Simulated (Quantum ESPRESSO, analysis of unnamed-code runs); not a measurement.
# SiC (P6_3mc):V_C (site 1) (+1), vertical and relaxed excitation energies (Quantum ESPRESSO), part 2 of 2

Aim: an excitation within one spin channel of V_C (site 1) in SiC (P6_3mc) at charge +1. Model: a cell of 108 host atoms with 1 C taken out.

Quantum ESPRESSO 7.5; Quantum ESPRESSO plane-wave DFT, PBE, GBRV 1.5 PBE potentials; Delta-SCF excited state of a defect supercell.

So far: Starting point; Relaxation of the ground state.

### 3. Relaxation with one electron moved

Level of this step: Quantum ESPRESSO plane-wave DFT, PBE, GBRV 1.5 PBE potentials; Delta-SCF by typed occupations, relaxation of all atoms (Quantum ESPRESSO).

With occupations typed band by band, the forces are those of the excited state. The program orders bands by energy in each iteration, so the occupations follow the order, not the orbital.

One spin-up electron is taken from band 214 and put into bands 215 to 216, in equal parts; the levels lie 0.70 eV apart.

Input file pw.in:

```
&CONTROL
  calculation = 'relax'
  prefix = 'pwscf'
  outdir = './tmp'
  pseudo_dir = './pseudo'
  tprnfor = .true.
  disk_io = 'low'
  nstep = 90
  forc_conv_thr = 0.00047
  etot_conv_thr = 0.0001
/
&SYSTEM
  ibrav = 0
  nat = 107
  ntyp = 2
  ecutwfc = 45
  ecutrho = 360
  nbnd = 222
  occupations = 'from_input'
  nspin = 2
  starting_magnetization(1) = 0.125
  starting_magnetization(2) = 0.125
  tot_charge = 1
  nosym = .true.
/
&ELECTRONS
  conv_thr = 1d-07
  electron_maxstep = 140
  mixing_beta = 0.25
  startingpot = 'file'
  startingwfc = 'file'
/
&IONS
  ion_dynamics = 'bfgs'
/
ATOMIC_SPECIES
Si    28.0850 si_pbe_v1.uspp.F.UPF
C     12.0110 c_pbe_v1.2.uspp.F.UPF
CELL_PARAMETERS angstrom
   9.2819157601    0.0000000000    0.0000000000
  -4.6409578800    8.0383750116    0.0000000000
   0.0000000000    0.0000000000   15.1809864258
ATOMIC_POSITIONS angstrom
Si    -0.0049181501    1.7848371039   12.6579060970
Si     1.5471312765    0.8813894081    5.0363333925
[... 48 atom lines left out ...]
Si     3.0892423841    3.5698228239   10.2497983705
[... 1 atom line left out ...]
Si     1.5084832170    2.6575710362    7.5286586991
[... 34 atom lines left out ...]
Si     4.6770788251    2.6564874331    7.5270335307
[... 5 atom lines left out ...]
C      6.1649741244    3.5821728462    8.2261150573
[... 5 atom lines left out ...]
Si     3.0921406207    5.3984015160    7.5269244629
[... 5 atom lines left out ...]
C      4.6377789528    6.2258030857    8.2256818704
C      3.0897487764    7.1450106328    0.6281264193
K_POINTS gamma
OCCUPATIONS
1 1 1 1 1 1 1 1 1 1
1 1 1 1 1 1 1 1 1 1
1 1 1 1 1 1 1 1 1 1
1 1 1 1 1 1 1 1 1 1
1 1 1 1 1 1 1 1 1 1
1 1 1 1 1 1 1 1 1 1
1 1 1 1 1 1 1 1 1 1
1 1 1 1 1 1 1 1 1 1
1 1 1 1 1 1 1 1 1 1
1 1 1 1 1 1 1 1 1 1
1 1 1 1 1 1 1 1 1 1
1 1 1 1 1 1 1 1 1 1
1 1 1 1 1 1 1 1 1 1
1 1 1 1 1 1 1 1 1 1
1 1 1 1 1 1 1 1 1 1
1 1 1 1 1 1 1 1 1 1
1 1 1 1 1 1 1 1 1 1
1 1 1 1 1 1 1 1 1 1
1 1 1 1 1 1 1 1 1 1
1 1 1 1 1 1 1 1 1 1
1 1 1 1 1 1 1 1 1 1
1 1 1 0 0.5 0.5 0 0 0 0
0 0

1 1 1 1 1 1 1 1 1 1
1 1 1 1 1 1 1 1 1 1
1 1 1 1 1 1 1 1 1 1
1 1 1 1 1 1 1 1 1 1
1 1 1 1 1 1 1 1 1 1
1 1 1 1 1 1 1 1 1 1
1 1 1 1 1 1 1 1 1 1
1 1 1 1 1 1 1 1 1 1
1 1 1 1 1 1 1 1 1 1
1 1 1 1 1 1 1 1 1 1
1 1 1 1 1 1 1 1 1 1
1 1 1 1 1 1 1 1 1 1
1 1 1 1 1 1 1 1 1 1
1 1 1 1 1 1 1 1 1 1
1 1 1 1 1 1 1 1 1 1
1 1 1 1 1 1 1 1 1 1
1 1 1 1 1 1 1 1 1 1
1 1 1 1 1 1 1 1 1 1
1 1 1 1 1 1 1 1 1 1
1 1 1 1 1 1 1 1 1 1
1 1 1 1 1 1 1 1 1 1
1 1 1 0 0 0 0 0 0 0
0 0
```

Launch:

```sh
OMP_NUM_THREADS=1 mpirun -n 4 pw.x -in pw.in > pw.out
```

What it wrote:

```text
[shortened: banners, details of potentials and solvers, and blank lines are left out]
[banner, memory and clock lines left out]
     gamma-point specific algorithms are used
     one sub-group per band group will be used
     bravais-lattice index     =            0
     lattice parameter (alat)  =      17.5403  a.u.
     unit-cell volume          =    7643.6797 (a.u.)^3
     number of atoms/cell      =          107
     number of atomic types    =            2
     number of electrons       =       427.00
     number of Kohn-Sham states=          222
     kinetic-energy cutoff     =      45.0000  Ry
     charge density cutoff     =     360.0000  Ry
     scf convergence threshold =      1.0E-07
     mixing beta               =       0.2500
     number of iterations used =            8  plain     mixing
     energy convergence thresh.=      1.0E-04
     force convergence thresh. =      4.7E-04
     Exchange-correlation= SLA  PW   PBE  PBE
                           (   1   4   3   4   0   0   0)
     nstep                     =           90
     crystal axes: (cart. coord. in units of alat)
               a(1) = (   1.000000   0.000000   0.000000 )
               a(2) = (  -0.500000   0.866025   0.000000 )
               a(3) = (   0.000000   0.000000   1.635545 )
     PseudoPot. # 1 for Si read from file:
     si_pbe_v1.uspp.F.UPF
     Pseudo is Ultrasoft + core correction, Zval =  4.0
[...]
PseudoPot. # 2 for C  read from file:
     c_pbe_v1.2.uspp.F.UPF
     Pseudo is Ultrasoft + core correction, Zval =  4.0
     atomic species   valence    mass     pseudopotential
     Si                4.00    28.08500     Si( 1.00)
     C                 4.00    12.01100     C ( 1.00)
     Starting magnetic structure
     atomic species   magnetization
     Si              0.125
     C               0.125
     No symmetry found
     site n.     atom                  positions (alat units)
         1        Si     tau(   1) = (  -0.0005299   0.1922919   1.3637170  )
[...]
number of k points=     1
                       cart. coord. in units 2pi/alat
        k(    1) = (   0.0000000   0.0000000   0.0000000), wk =   1.0000000
     Dense  grid:   440658 G-vectors     FFT dimensions: ( 108, 108, 180)
     Smooth grid:   155936 G-vectors     FFT dimensions: (  75,  75, 125)
     Occupations read from input
      Spin-up
        1.0000   1.0000   1.0000   1.0000   1.0000   1.0000   1.0000   1.0000
[...]
Spin-down
        1.0000   1.0000   1.0000   1.0000   1.0000   1.0000   1.0000   1.0000
[...]
Generating pointlists ...
     new r_m :   0.0832 (alat units)  1.4598 (a.u.) for type    1
     new r_m :   0.0832 (alat units)  1.4598 (a.u.) for type    2
     The initial density is read from file :
     ./tmp/pwscf.save/charge-density
     Self-consistent Calculation
     iteration #  1     ecut=    45.00 Ry     beta= 0.25
     total energy              =   -1128.31890157 Ry
     estimated scf accuracy    <       0.06789901 Ry
     total magnetization       =     1.00 Bohr mag/cell
[...]
iteration #  8     ecut=    45.00 Ry     beta= 0.25
[...]
k = 0.0000 0.0000 0.0000 ( 19510 PWs)   bands (ev):
    -6.0204  -5.4948  -5.4734  -4.2442  -4.2441  -4.2214  -4.2214  -4.1922
[...]
k = 0.0000 0.0000 0.0000 ( 19510 PWs)   bands (ev):
    -6.0088  -5.4872  -5.4636  -4.2236  -4.2235  -4.2084  -4.2083  -4.1892
[...]
highest occupied, lowest unoccupied level (ev):     9.3055   11.1314
!    total energy              =   -1128.35113811 Ry
     estimated scf accuracy    <          2.1E-10 Ry
[...]
total magnetization       =     1.00 Bohr mag/cell
     absolute magnetization    =     1.10 Bohr mag/cell
     convergence has been achieved in   8 iterations
     Forces acting on atoms (cartesian axes, Ry/au):
     atom    1 type  1   force =     0.00005590    0.00002263    0.00018051
[...]
Total force =     0.002045     Total SCF correction =     0.000029
[...]
number of scf cycles    =  12
     number of bfgs steps    =  11
     energy             old  =   -1128.3511250596 Ry
     energy             new  =   -1128.3511381137 Ry
     CASE: energy            _new < energy            _old
     new trust radius        =       0.0021273812 bohr
[...]
ATOMIC_POSITIONS (angstrom)
Si              -0.0061087841        1.7832179018       12.6511156170
[...]
Self-consistent Calculation
     iteration #  1     ecut=    45.00 Ry     beta= 0.25
     total energy              =   -1128.35114329 Ry
     estimated scf accuracy    <       0.00000253 Ry
     total magnetization       =     1.00 Bohr mag/cell
[...]
iteration #  7     ecut=    45.00 Ry     beta= 0.25
[...]
k = 0.0000 0.0000 0.0000 ( 19510 PWs)   bands (ev):
    -6.0203  -5.4944  -5.4735  -4.2440  -4.2439  -4.2211  -4.2211  -4.1925
[...]
k = 0.0000 0.0000 0.0000 ( 19510 PWs)   bands (ev):
    -6.0087  -5.4868  -5.4639  -4.2234  -4.2233  -4.2081  -4.2081  -4.1894
[...]
highest occupied, lowest unoccupied level (ev):     9.3055   11.1309
!    total energy              =   -1128.35114339 Ry
     estimated scf accuracy    <          3.6E-10 Ry
[...]
total magnetization       =     1.00 Bohr mag/cell
     absolute magnetization    =     1.10 Bohr mag/cell
     convergence has been achieved in   7 iterations
     Forces acting on atoms (cartesian axes, Ry/au):
     atom    1 type  1   force =     0.00012371    0.00006181    0.00012383
[...]
Total force =     0.001375     Total SCF correction =     0.000019
[...]
bfgs converged in  13 scf cycles and  12 bfgs steps
[...]
End of BFGS Geometry Optimization
     Final energy             =   -1128.3511433884 Ry
[...]
ATOMIC_POSITIONS (angstrom)
Si              -0.0061087841        1.7832179018       12.6511156170
```

Relaxation path:

```csv
step,energy less that of the first step (eV)
0,0.0000
1,-0.1169
2,-0.1675
3,-0.1821
4,-0.1945
5,-0.2025
6,-0.2072
7,-0.2110
8,-0.2128
9,-0.2138
10,-0.2143
11,-0.2144
12,-0.2145
```

The atoms that moved most (Å):

```csv
atom,dx,dy,dz,length
Si100,-0.001,0.049,0.051,0.071
Si53,-0.042,-0.025,0.049,0.069
Si88,0.039,-0.024,0.051,0.068
Si51,0.001,0.001,-0.064,0.064
C45,0.000,0.020,-0.057,0.061
C57,0.017,-0.010,-0.058,0.061
C92,-0.016,-0.009,-0.056,0.059
C70,-0.020,0.031,0.003,0.037
```

From the first step to the last the energy fell by 0.215 eV, and the largest move was 0.07 Å (Si100 and 1 other atom alike).

### 4. Single points along the line

The straight line between the two minima reduces the change of structure to one coordinate; points past both ends test how harmonic the wells are.

R(λ) = R₀ + λ (R₁ − R₀), centre of mass held: λ = 0 is the minimum of the ground state, λ = 1 that of the excited state. One of the runs, excited state at λ = 0:

pw.in, as its differences from that of step 3:

```diff
@@ -1,3 +1,3 @@
 &CONTROL
-  calculation = 'relax'
+  calculation = 'scf'
   prefix = 'pwscf'
@@ -7,5 +7,2 @@
   disk_io = 'low'
-  nstep = 90
-  forc_conv_thr = 0.00047
-  etot_conv_thr = 0.0001
 /
@@ -31,5 +28,2 @@
   startingwfc = 'file'
-/
-&IONS
-  ion_dynamics = 'bfgs'
 /
```

What it wrote:

```text
[shortened: banners, details of potentials and solvers, and blank lines are left out]
[banner, memory and clock lines left out]
     gamma-point specific algorithms are used
     one sub-group per band group will be used
     bravais-lattice index     =            0
     lattice parameter (alat)  =      17.5403  a.u.
     unit-cell volume          =    7643.6797 (a.u.)^3
     number of atoms/cell      =          107
     number of atomic types    =            2
     number of electrons       =       427.00
     number of Kohn-Sham states=          222
     kinetic-energy cutoff     =      45.0000  Ry
     charge density cutoff     =     360.0000  Ry
     scf convergence threshold =      1.0E-07
     mixing beta               =       0.2500
     number of iterations used =            8  plain     mixing
     Exchange-correlation= SLA  PW   PBE  PBE
                           (   1   4   3   4   0   0   0)
     crystal axes: (cart. coord. in units of alat)
[...]
total energy              =   -1121.12396040 Ry
     estimated scf accuracy    <      19.93635872 Ry
     total magnetization       =     1.00 Bohr mag/cell
[...]
iteration # 16     ecut=    45.00 Ry     beta= 0.25
[...]
k = 0.0000 0.0000 0.0000 ( 19510 PWs)   bands (ev):
    -6.0148  -5.5219  -5.4453  -4.2336  -4.2328  -4.1826  -4.1822  -4.1813
[...]
k = 0.0000 0.0000 0.0000 ( 19510 PWs)   bands (ev):
    -6.0061  -5.5164  -5.4318  -4.2214  -4.2206  -4.1756  -4.1737  -4.1712
[...]
highest occupied, lowest unoccupied level (ev):     9.2912   10.8310
!    total energy              =   -1128.33537651 Ry
     estimated scf accuracy    <       0.00000005 Ry
[...]
total magnetization       =     1.00 Bohr mag/cell
     absolute magnetization    =     1.10 Bohr mag/cell
     convergence has been achieved in  16 iterations
     Forces acting on atoms (cartesian axes, Ry/au):
     atom    1 type  1   force =    -0.00214990   -0.00137253   -0.00292408
[...]
Total force =     0.110073     Total SCF correction =     0.000132
```

Energies over each state's relaxed minimum (eV):

```csv
λ,Q (amu½ Å),excited state,ground state
-0.4,-0.402,0.4183,0.0353
0,0.000,0.2145,0.0000
0.5,0.502,0.0539,0.0554
1,1.004,0.0000,0.2208
1.4,1.405,0.0354,0.4315
```

### 5. Configuration-coordinate diagram

Each curve is fitted by a parabola E = ½ Ω² Q² through its minimum; S = relaxation energy / ħΩ.

ΔQ = 1.004 amu½ Å, ΔR = 0.223 Å, modal mass 20.2 amu.

```csv
state,ħΩ (meV),relaxation energy (eV),S,largest miss (meV)
excited state,42.1,0.215,5.09,1.2
ground state,42.8,0.221,5.16,0.5
```

### 6. Results

- relaxed excitation energy (PBE): 0.54 eV
- vertical energy up: 0.75 eV
- vertical energy down: 0.32 eV
- ΔQ: 1.00 amu½ Å
- Huang–Rhys factor on the line (ground state): 5.2

In words: The relaxed excitation costs 0.54 eV, with vertical energies of 0.75 eV up and 0.32 eV down. From the minimum of the ground state to that of the excited state the largest moves are 0.06 to 0.07 Å, by 4 Si and 3 C atoms, 2.0 to 3.1 Å from the defect's centre. The vertical energy up is 0.05 eV above the difference of the two Kohn–Sham levels. Both levels gather near the centre or stand apart from the bands in the table of levels, so this is read as a transition between defect levels. The occupation is shared over close levels; a relaxation onto one of them, such as a Jahn–Teller distortion, wasn't tried, so ΔQ and S leave it out. No dipole was computed. Limits: one start from small random displacements, which can miss a deeper distorted minimum; one cell of 107 atoms at the zone centre, images 9.3 Å apart; that one point can miss the host's band edges, so a level near an edge may be bound by the sampling alone; PBE makes the gap too small and tends to spread out bound carriers.

[Logs are printed without paths, hosts, clocks, repeated set-up lines and the standing remarks that a program may print on its own settings, such as how far it seeks lower states.]

[Hosts, paths, dates, database ids (printed as entryN), source tags and the programs' standing remarks are cut or masked in the printed files.]
